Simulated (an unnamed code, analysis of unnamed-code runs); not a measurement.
# The substitutional impurity F_O in LaVO4 (I4_1/amd) at charge 0, part 2 of 2

One charge state (0) of a substitutional impurity in LaVO4 (I4_1/amd), run in a cell of 48 host atoms with 1 O taken out and 1 F put in.

unnamed code; plane-wave PAW DFT, PBEsol; relaxation and single points of a defect supercell.

So far: The starting structure; Relaxation, PBEsol.

## 3. Single point

Level of this step: plane-wave PAW DFT, PBEsol; single point of a neutral defect supercell on the structure relaxed with PBEsol (unnamed code).

This run also reports how far each state near the gap is spread, and the spin density at the nuclei.

q0_M1.point/input.yaml

```yaml
crystal:
  checkpoint: "../q0_M1.relax_smeared.run"
  host: checkpoint
basis:
  ecutwfc: 420
  xc_grid: 2
hamiltonian:
  xc: pbesol
kpoints:
  mp_grid: { grid: [1, 1, 1] }
magnetization:
  spin_polarized: true
  initial_magnetization: 1
  spin_locking: { lock_magnetization: hard }
scf:
  occupations: { method: fermi_dirac, width: 0.01 }
  max_iter: 100
output:
  forces: true
  eigenvalues: true
  charged_corrections:
    epsilon: [3.93, 3.93, 4.89]
    static_epsilon: [10.91, 10.91, 15.55]
    defect_position: [0.620251, 0.297739, 0.702261]
  eigenstates: { localisation: true }
  populations: true
  efg: {}
  band_densities: [{ bands: [v1, v1] }, { bands: [c1, c1] }]
  write_density: true
  write_potential: true
  volumetric_format: npy
checkpoint:
  read: "../q0_M1.relax_smeared.run"
  write: "../q0_M1.point.run"
  compress: false
  write_wavefunctions: false
  write_every: 100000
```

On the command line:

```sh
> dft run input.yaml --threads 4 --pin off --max-ram 7536MiB --backend cpu --events-out ev --progress --plain --runs-dir out
```

Numbers of over 12 decimals in the logs are rounded to 6 here.

Output:

```text
[...]
crystal.checkpoint: the structure is that of <dir>, a `relax` run, at its step 7: its result, under pbesol at a charge of 0 e; 48 atoms read, 0 with a starting moment; crystal.structure_sha256 for this input is
La: projections on atomic orbitals take those of the free atom [Kr 4d10] 4f0 5s2 5p6 5d1 6s2, of charge +0.00 (hamiltonian.pseudopotentials.projection_atoms); the dataset's partial waves leave at most 1.9e-5 of an orbital's norm unspanned inside its sphere
La: output.efg is read without spin–orbit coupling, which moves field gradients at and beside such atoms by some per cent and up to a factor of two; PAW files take it under magnetization.noncollinear and magnetization.spin_orbit
[...]
Crystal: 48 atoms, lattice volume = 716.706 Å³
Basis set: ecut = 420 eV, 14005 PW (Γ), exchange–correlation on 144×144×144 points (8 copies of the dense FFT grid, shifted against one another)
Bands: 241, of which v1, the nominal top of the filled ones, is band 193 counted from 1 (192 counted from 0)
Symmetry: 1 space group operations
[...]
k-points: 1
[...]
Stability of the state it starts from, as read at its close in the collinear treatment: not read negative (Ritz values of 1 − χ₀K, real part plus size of imaginary part, from 0.88 to 1.1, by its mixing steps under no symmetry); [...]
Starting moments: Σ|m| = 1 μB on 48 of 48 sites; this step starts from the density that it was given
[...]
SCF iter   1: F=—  HF=-90624.913809 eV  |F-HF|=—  |Δ(HF+E_count)|=         —  Δρ=2.35e-7 (↑2.35e-7 ↓5.54e-8)  dr2=9.40e-10  dr2_m=6.38e-11  M=1.000 μB ∫|m|=1.309 μB  β_m=0.30  ethr=1.00e-12  ⟨swp⟩=6.0  Hψ=1222  notcnv=0
[...]
spin=Collinear: Resta preconditioning applied to the charge; magnetization (m = ρ↑ − ρ↓) channel mixes plain (no charge-response kernel on spin).
SCF iter   2: F=-90624.913809 eV  HF=-90624.913809 eV  |F-HF|=1.43e-9  |Δ(HF+E_count)|=  7.28e-11  Δρ=3.14e-7 (↑3.14e-7 ↓7.86e-8)  dr2=1.54e-9  dr2_m=1.08e-10  M=1.000 μB ∫|m|=1.309 μB  ethr=1.00e-12  ⟨swp⟩=6.5  Hψ=2126  notcnv=0
SCF 1 converged in 2 iterations: F = -90624.913809 eV  dr2 = 1.54e-9
[...]
SCF converged after 2 iterations
[...]
Magnetization: 1.0000 μB (193.0000 up, 192.0000 down)
Absolute magnetization: 1.3119 μB (∫|ρ↑−ρ↓|, with the PAW one-centre terms)
[...]
Per-site moments (μB) at R_I (Å): [(0.00294755, 1.005364), (0.00459189, 1.010721), (0.00272512, 0.983569), [... 45 left out ...]
Free energy (F): -90624.913809 eV
[...]
Internal energy: -90624.913809 eV  (E = F + TS)
E sigma→0 (E₀):  -90624.913809 eV
Fermi energy:    9.003181 (↑ 9.052293, ↓ 7.516264) eV
[...]
--- Forces (eV/Å), atoms counted from 1 ---
  atom   1  La     0.00134101    -0.00319219    -0.00009146
  atom   2  La    -0.00366088     0.00159434     0.00046108
  atom   3  La     0.00078515    -0.00013356    -0.00235060
  [... 4 atoms left out ...]
  atom   8  La    -0.00117407    -0.00210092    -0.00493185
  [... 2 atoms left out ...]
  atom  11  V      0.00082312     0.00484344     0.00217404
  [... 8 atoms left out ...]
  atom  20  O      0.00013613     0.00122922     0.00221140
  [... 2 atoms left out ...]
  atom  23  O     -0.00492282    -0.00165028    -0.00570238
  [... 2 atoms left out ...]
  atom  26  O      0.00604269    -0.00119146    -0.00625764
  [... 9 atoms left out ...]
  atom  36  O      0.00009930     0.00032661     0.00116477
  [... 2 atoms left out ...]
  atom  39  F     -0.00026254    -0.00188211     0.00327993
  [... 4 atoms left out ...]
  atom  44  O     -0.00085868     0.00417423     0.00402302
  [... 2 atoms left out ...]
  atom  47  O      0.00213885     0.00061314     0.00055176
  [... 1 atom left out ...]
  max |Σ_I F_I| component: 1.76e-5 eV/Å
--- PAW observables at the nuclei: V_zz in 10²¹ V/m², potentials from the cell's mean, atoms counted from 1 ---
  [... 4 lines on atoms farther from the defect left out ...]
  atom   3  La V_zz =    +5.706524   η = 0.0279   by run symmetry: allowed
            electrostatic potential = -9873.112903 V   contact ρ = 2244018.829698 e/Å³   contact ρ_s (e/Å³): all electrons -0.075753, valence -0.077721
  [... 8 lines on atoms farther from the defect left out ...]
  atom   8  La V_zz =    +6.456223   η = 0.6031   by run symmetry: allowed
[...]
atom  11  V  V_zz =    +6.579203   η = 0.2040   by run symmetry: allowed
[...]
atom  20  O  V_zz =    -1.549453   η = 0.7431   by run symmetry: allowed
[...]
atom  23  O  V_zz =    -1.799770   η = 0.4118   by run symmetry: allowed
[...]
atom  26  O  V_zz =    -1.800338   η = 0.4123   by run symmetry: allowed
[...]
atom  36  O  V_zz =    +1.443950   η = 0.9727   by run symmetry: allowed
[...]
atom  39  F  V_zz =    +6.576240   η = 0.5515   by run symmetry: allowed
[...]
atom  44  O  V_zz =    -3.024592   η = 0.8771   by run symmetry: allowed
[...]
atom  47  O  V_zz =    +1.444283   η = 0.9726   by run symmetry: allowed
[...]
--- Band table (eV) ---
[...]
--- Löwdin populations: 48 sites ---
  site symbol       q [e]    m [muB]
     0     La     10.0422     0.0235
     1     La     10.0487     0.0309
     2     La     10.0317     0.0214
  [... 4 atoms left out ...]
     7     La     10.0318     0.0223
  [... 2 atoms left out ...]
    10      V     11.6480     0.4674
  [... 8 atoms left out ...]
    19      O      6.5553    -0.0044
  [... 2 atoms left out ...]
    22      O      6.5196    -0.0037
  [... 2 atoms left out ...]
    25      O      6.5196    -0.0036
  [... 9 atoms left out ...]
    35      O      6.5525    -0.0044
  [... 2 atoms left out ...]
    38      F      7.3872     0.0009
  [... 4 atoms left out ...]
    43      O      6.5370    -0.0177
  [... 2 atoms left out ...]
    46      O      6.5525    -0.0044
  [... 1 atom left out ...]
  spilling = 0.003008 (of n_electrons = 385.000000)
--- Band densities, each state counted as filled ---
  window                                       electrons  max residual (eV)  cut levels
  bands: [v1, v1]                    1.000000 + 1.000000             9.4e-6           0
  bands: [c1, c1]                    1.000000 + 1.000000             2.3e-5           0
```

Wall time 14 s (4 threads of Arm Neoverse V2, shared host); peak memory 1.4 GiB.

States next to the filling edge at the first k-point, on the run's own zero (eigenstates.tsv). The participation number counts the atoms that a state is spread over, of 48; bands count from 0.

| spin | band | energy (eV) | occupation | participation | largest share on | share |
| --- | --- | --- | --- | --- | --- | --- |
| down | 186 | 5.620 | 1.00 | 11.3 | O29 | 0.11 |
| down | 187 | 5.646 | 1.00 | 10.0 | O22 | 0.13 |
| down | 188 | 5.661 | 1.00 | 10.0 | O38 | 0.12 |
| down | 189 | 5.666 | 1.00 | 10.6 | O34 | 0.12 |
| down | 190 | 5.693 | 1.00 | 10.5 | O41 | 0.11 |
| down | 191 | 5.893 | 1.00 | 29.0 | O20 | 0.06 |
| down | 192 | 9.140 | 0.00 | 16.9 | V9 | 0.12 |
| down | 193 | 9.472 | 0.00 | 2.5 | V11 | 0.61 |
| down | 194 | 9.766 | 0.00 | 9.6 | V9 | 0.20 |
| down | 195 | 9.815 | 0.00 | 8.8 | V9 | 0.27 |
| down | 196 | 9.828 | 0.00 | 4.6 | V9 | 0.37 |
| up | 187 | 5.649 | 1.00 | 10.0 | O22 | 0.13 |
| up | 188 | 5.665 | 1.00 | 10.0 | O38 | 0.12 |
| up | 189 | 5.671 | 1.00 | 10.6 | O34 | 0.12 |
| up | 190 | 5.698 | 1.00 | 10.5 | O41 | 0.11 |
| up | 191 | 5.898 | 1.00 | 28.9 | O20 | 0.06 |
| up | 192 | 8.866 | 1.00 | 7.2 | V11 | 0.34 |
| up | 193 | 9.238 | 0.00 | 2.3 | V11 | 0.64 |
| up | 194 | 9.297 | 0.00 | 7.5 | V11 | 0.32 |
| up | 195 | 9.724 | 0.00 | 8.5 | V9 | 0.25 |
| up | 196 | 9.764 | 0.00 | 4.6 | V14 | 0.36 |
| up | 197 | 9.777 | 0.00 | 8.9 | V9 | 0.25 |

Under PBEsol at the zone centre alone, the highest filled state is spin up, spread over 7 of 48 atoms, and the lowest empty one, 0.27 eV above it, is spin down, spread over 17 of 48 atoms.

Löwdin populations of the atoms near the centre, and their excess over far atoms of the same element, which can also hold differences between inequivalent host sites (the log counts sites from 0):

| atom | distance from the centre (Å) | electrons | excess |
| --- | --- | --- | --- |
| F39 | 0.04 | 7.387 | - |
| V11 | 1.82 | 11.648 | -0.027 |
| La3 | 2.55 | 10.032 | -0.015 |
| La8 | 2.60 | 10.032 | -0.015 |
| O44 | 2.64 | 6.537 | -0.001 |
| O20 | 2.86 | 6.555 | 0.017 |
| O26 | 2.93 | 6.520 | -0.019 |
| O23 | 2.93 | 6.520 | -0.019 |

The largest moments in the atoms' spheres: V11 0.34, V14 0.05, V9 0.05, V16 0.05, V15 0.05, V13 0.05 μB.

Contact couplings A = (2/3) μ0 ge μB gN μN ρs / (2S h), for each element's most abundant magnetic isotope:

| atom | isotope | distance from the centre (Å) | contact spin density (e/Å³) | A (MHz) |
| --- | --- | --- | --- | --- |
| V11 | 51V | 1.82 | -0.478 | -83.5 |
| La6 | 139La | 4.55 | -0.139 | -13.1 |
| F39 | 19F | 0.04 | -0.0197 | -12.3 |
| V14 | 51V | 3.60 | -0.0613 | -10.7 |
| V9 | 51V | 5.56 | -0.0610 | -10.6 |
| V16 | 51V | 4.46 | -0.0577 | -10.1 |
| V15 | 51V | 3.96 | -0.0574 | -10.0 |
| V13 | 51V | 3.96 | -0.0574 | -10.0 |
| La2 | 139La | 4.80 | -0.0965 | -9.1 |
| La4 | 139La | 4.80 | -0.0965 | -9.1 |

Spin density in the ac plane at fractional y = 0.298, through the centre, with atoms of La and V and O and F within 0.45 Å of it.

Ten even steps from '_' (-0.53 × 1e-2 e/Å³) to '@' (4.53 × 1e-2 e/Å³), each cell a mean:
```
........................................................
........................................................
........................................................
........................................................
____....::::::::........................................
______..--@@@@==::............________..................
________..--%%**..............__________................
..________..::--..................::::..................
......__......::::..................::..................
....................______..............................
..................__________............................
......................______............................
........................................................
........................................................
........................................................
......................................______............
......................................______............
..........................__............................
____....................________........................
______..........____....__________................::::..
..______..................__________..............==**::
....____....................________................::::
........................................................
........................................................
```
Columns run along a (9.9 Å), rows up along c (10.5 Å). Atoms in or near the plane, at fractional coordinates: La at (0.25, 0.25), V at (0.25, 0.75), O at (0.50, 0.17), O at (0.08, 0.74), F at (0.62, 0.70), O at (0.43, 0.58).

Valence density in the ac plane at fractional y = 0.298, through the centre, with atoms of La and V and O and F within 0.45 Å of it. It is the smooth field of the valence electrons, not physical close to the nuclei.

Ten steps, logarithmic in the rise over the least value, from '_' (0 e/Å³) to '@' (10 e/Å³), each cell a mean:
```
__________________________________________________......
________________________________________________________
________........________________________________________
::::....::::::::::..________......__________________....
======----++++==--::..______::----::..__..............--
**####++==##%%%%++--..____..--++##**==::..::------::::--
++##%%##++**%%@@##==::..____::**@@@@%%==::::--++++==----
--++****++==**####==--::..__..==##@@@@**--::--++++++++==
--::------::::--========--..__..--**##++--::::==++**++++
--::............::==****++--..__....::--::....::==++++++
::..____________..--++####++--..______________..::------
::..______________..--++**++--::________________..::::::
::........__________..::------....________________..::::
::..........____________............::::..________....::
........::::..______________......::--==--::..________..
__....::--==--::..__________......::--++++==::..________
__..::--++++++==--......::::......::::==++==--::..______
::::::--++******++--::--==++==--......::--==--::::....::
====----==++******++----++####**--......::::--====--::--
++**++==--==++****++----++##%%%%++::..__..::--++****==--
==++**++--::--======--::::==####++--..__..::--==**##++--
::--====--......::::::....::--====::..____..--==++++++--
......::....______....______........________..--====--::
..____________________________________________..::::::..
```
Columns run along a (9.9 Å), rows up along c (10.5 Å). Atoms in or near the plane, at fractional coordinates: La at (0.25, 0.25), V at (0.25, 0.75), O at (0.50, 0.17), O at (0.08, 0.74), F at (0.62, 0.70), O at (0.43, 0.58).

Electrostatic potential energy in the ac plane at fractional y = 0.298, through the centre, with atoms of La and V and O and F within 0.45 Å of it. With pseudopotentials it is smooth inside the atoms' cores, unlike the true potential.

Ten even steps from '0' (-33 eV) to '9' (13 eV), each cell a mean:
```
9999999999999999999999999999
9999999999999999999999999999
9999999999999999999999999999
9998778899999999999999999999
8788533589999999899998888999
4126411147999996247888766789
6102621115899995001787632368
8744763214789998300488620025
6899998656789999863588741003
6899999988435899999999875213
7899999999511699999999998766
8899999999964599999999999988
9999999999999999999999999999
9999999999999999999999999999
9988888999999998999999999999
9987556789999988888778999999
9986201368999998888877999999
9986100026898688888888888899
9888400003785115899998754689
7468741002687100699998732247
8657986434689732599999852226
8989998877889998899999986446
8999999999999999999999998878
9999999999999999999999999999
```
Columns run along a (9.9 Å; values clipped at the 3rd and 97th percentile), rows up along c (10.5 Å). Atoms in or near the plane, at fractional coordinates: La at (0.25, 0.25), V at (0.25, 0.75), O at (0.50, 0.17), O at (0.08, 0.74), F at (0.62, 0.70), O at (0.43, 0.58).

From the caveats of place-levels on the PBEsol run of this state at the zone centre alone, each cut to its opening words:

- charge 0 (1 μB): its only k-point is the zone centre, where a defect's energies can be off by tenths of an eV or more
- charge 0 (1 μB): its displacements don't fall off away from the defect: farther atoms stand 0.011 Å off the host's places
- charge 0 (1 μB): flagged: stability check not made

## 4. What came out

```
charge                                                                 : 0
total moment                                                           : 1.00 μB, locked in the input
energy gained in the first finished relaxation of this state as set up : 1.58 eV, from the randomly displaced start
largest displacement from the ideal sites                              : 0.10 Å
neighbours of F39                                                      : V 1.85, La 2.52, La 2.61, O 2.67, O 2.84, O 2.95, O 2.95 Å
move of F39 off its site                                               : 0.04 Å
highest filled state at the first k-point                              : spin up, spread over 7 of 48 atoms
lowest empty state at the first k-point                                : 0.27 eV above it, spin down, spread over 17 of 48 atoms
largest contact hyperfine coupling                                     : -83 MHz (51V, V11)
```

**Reading.** At charge 0 the cell relaxes by 1.58 eV from its start (a figure that depends in part on that start) in its first finished relaxation; after the last one (PBEsol) atoms stand up to 0.10 Å from the ideal sites; at the first k-point the highest filled state is spread over 7 of 48 atoms and the lowest empty one lies 0.27 eV above it. place-levels (PBEsol) holds charge 0 at 1 μB, and puts (+1/0) at 2.64 eV above the valence top, with a gap of 3.04 eV. The energy fell by 1.581 eV from the randomly displaced start; against the sites as typed, V11 ends farthest off, by 0.10 Å, once the mean shift is taken out. What this leaves open: sampling at the zone centre alone can move energies of charged and open-shell states by tenths of an eV or more in cells of this size; PBEsol makes the gap too small and tends to spread out bound carriers; spin–orbit coupling, which can matter with heavy atoms, is left out.

[Logs are printed without paths, hosts, clocks, repeated set-up lines and the standing remarks that a program may print on its own settings, such as how far it seeks lower states.]

[Hosts, paths, dates, database ids (printed as entryN), source tags and the programs' standing remarks are cut or masked in the printed files.]

[A defect's name tells the site on which it was built; relaxed atoms can leave that site.]

[For some hosts the program warned that the k-mesh of the response run may be too coarse for force constants and the static dielectric constant; such warnings are not shown here.]
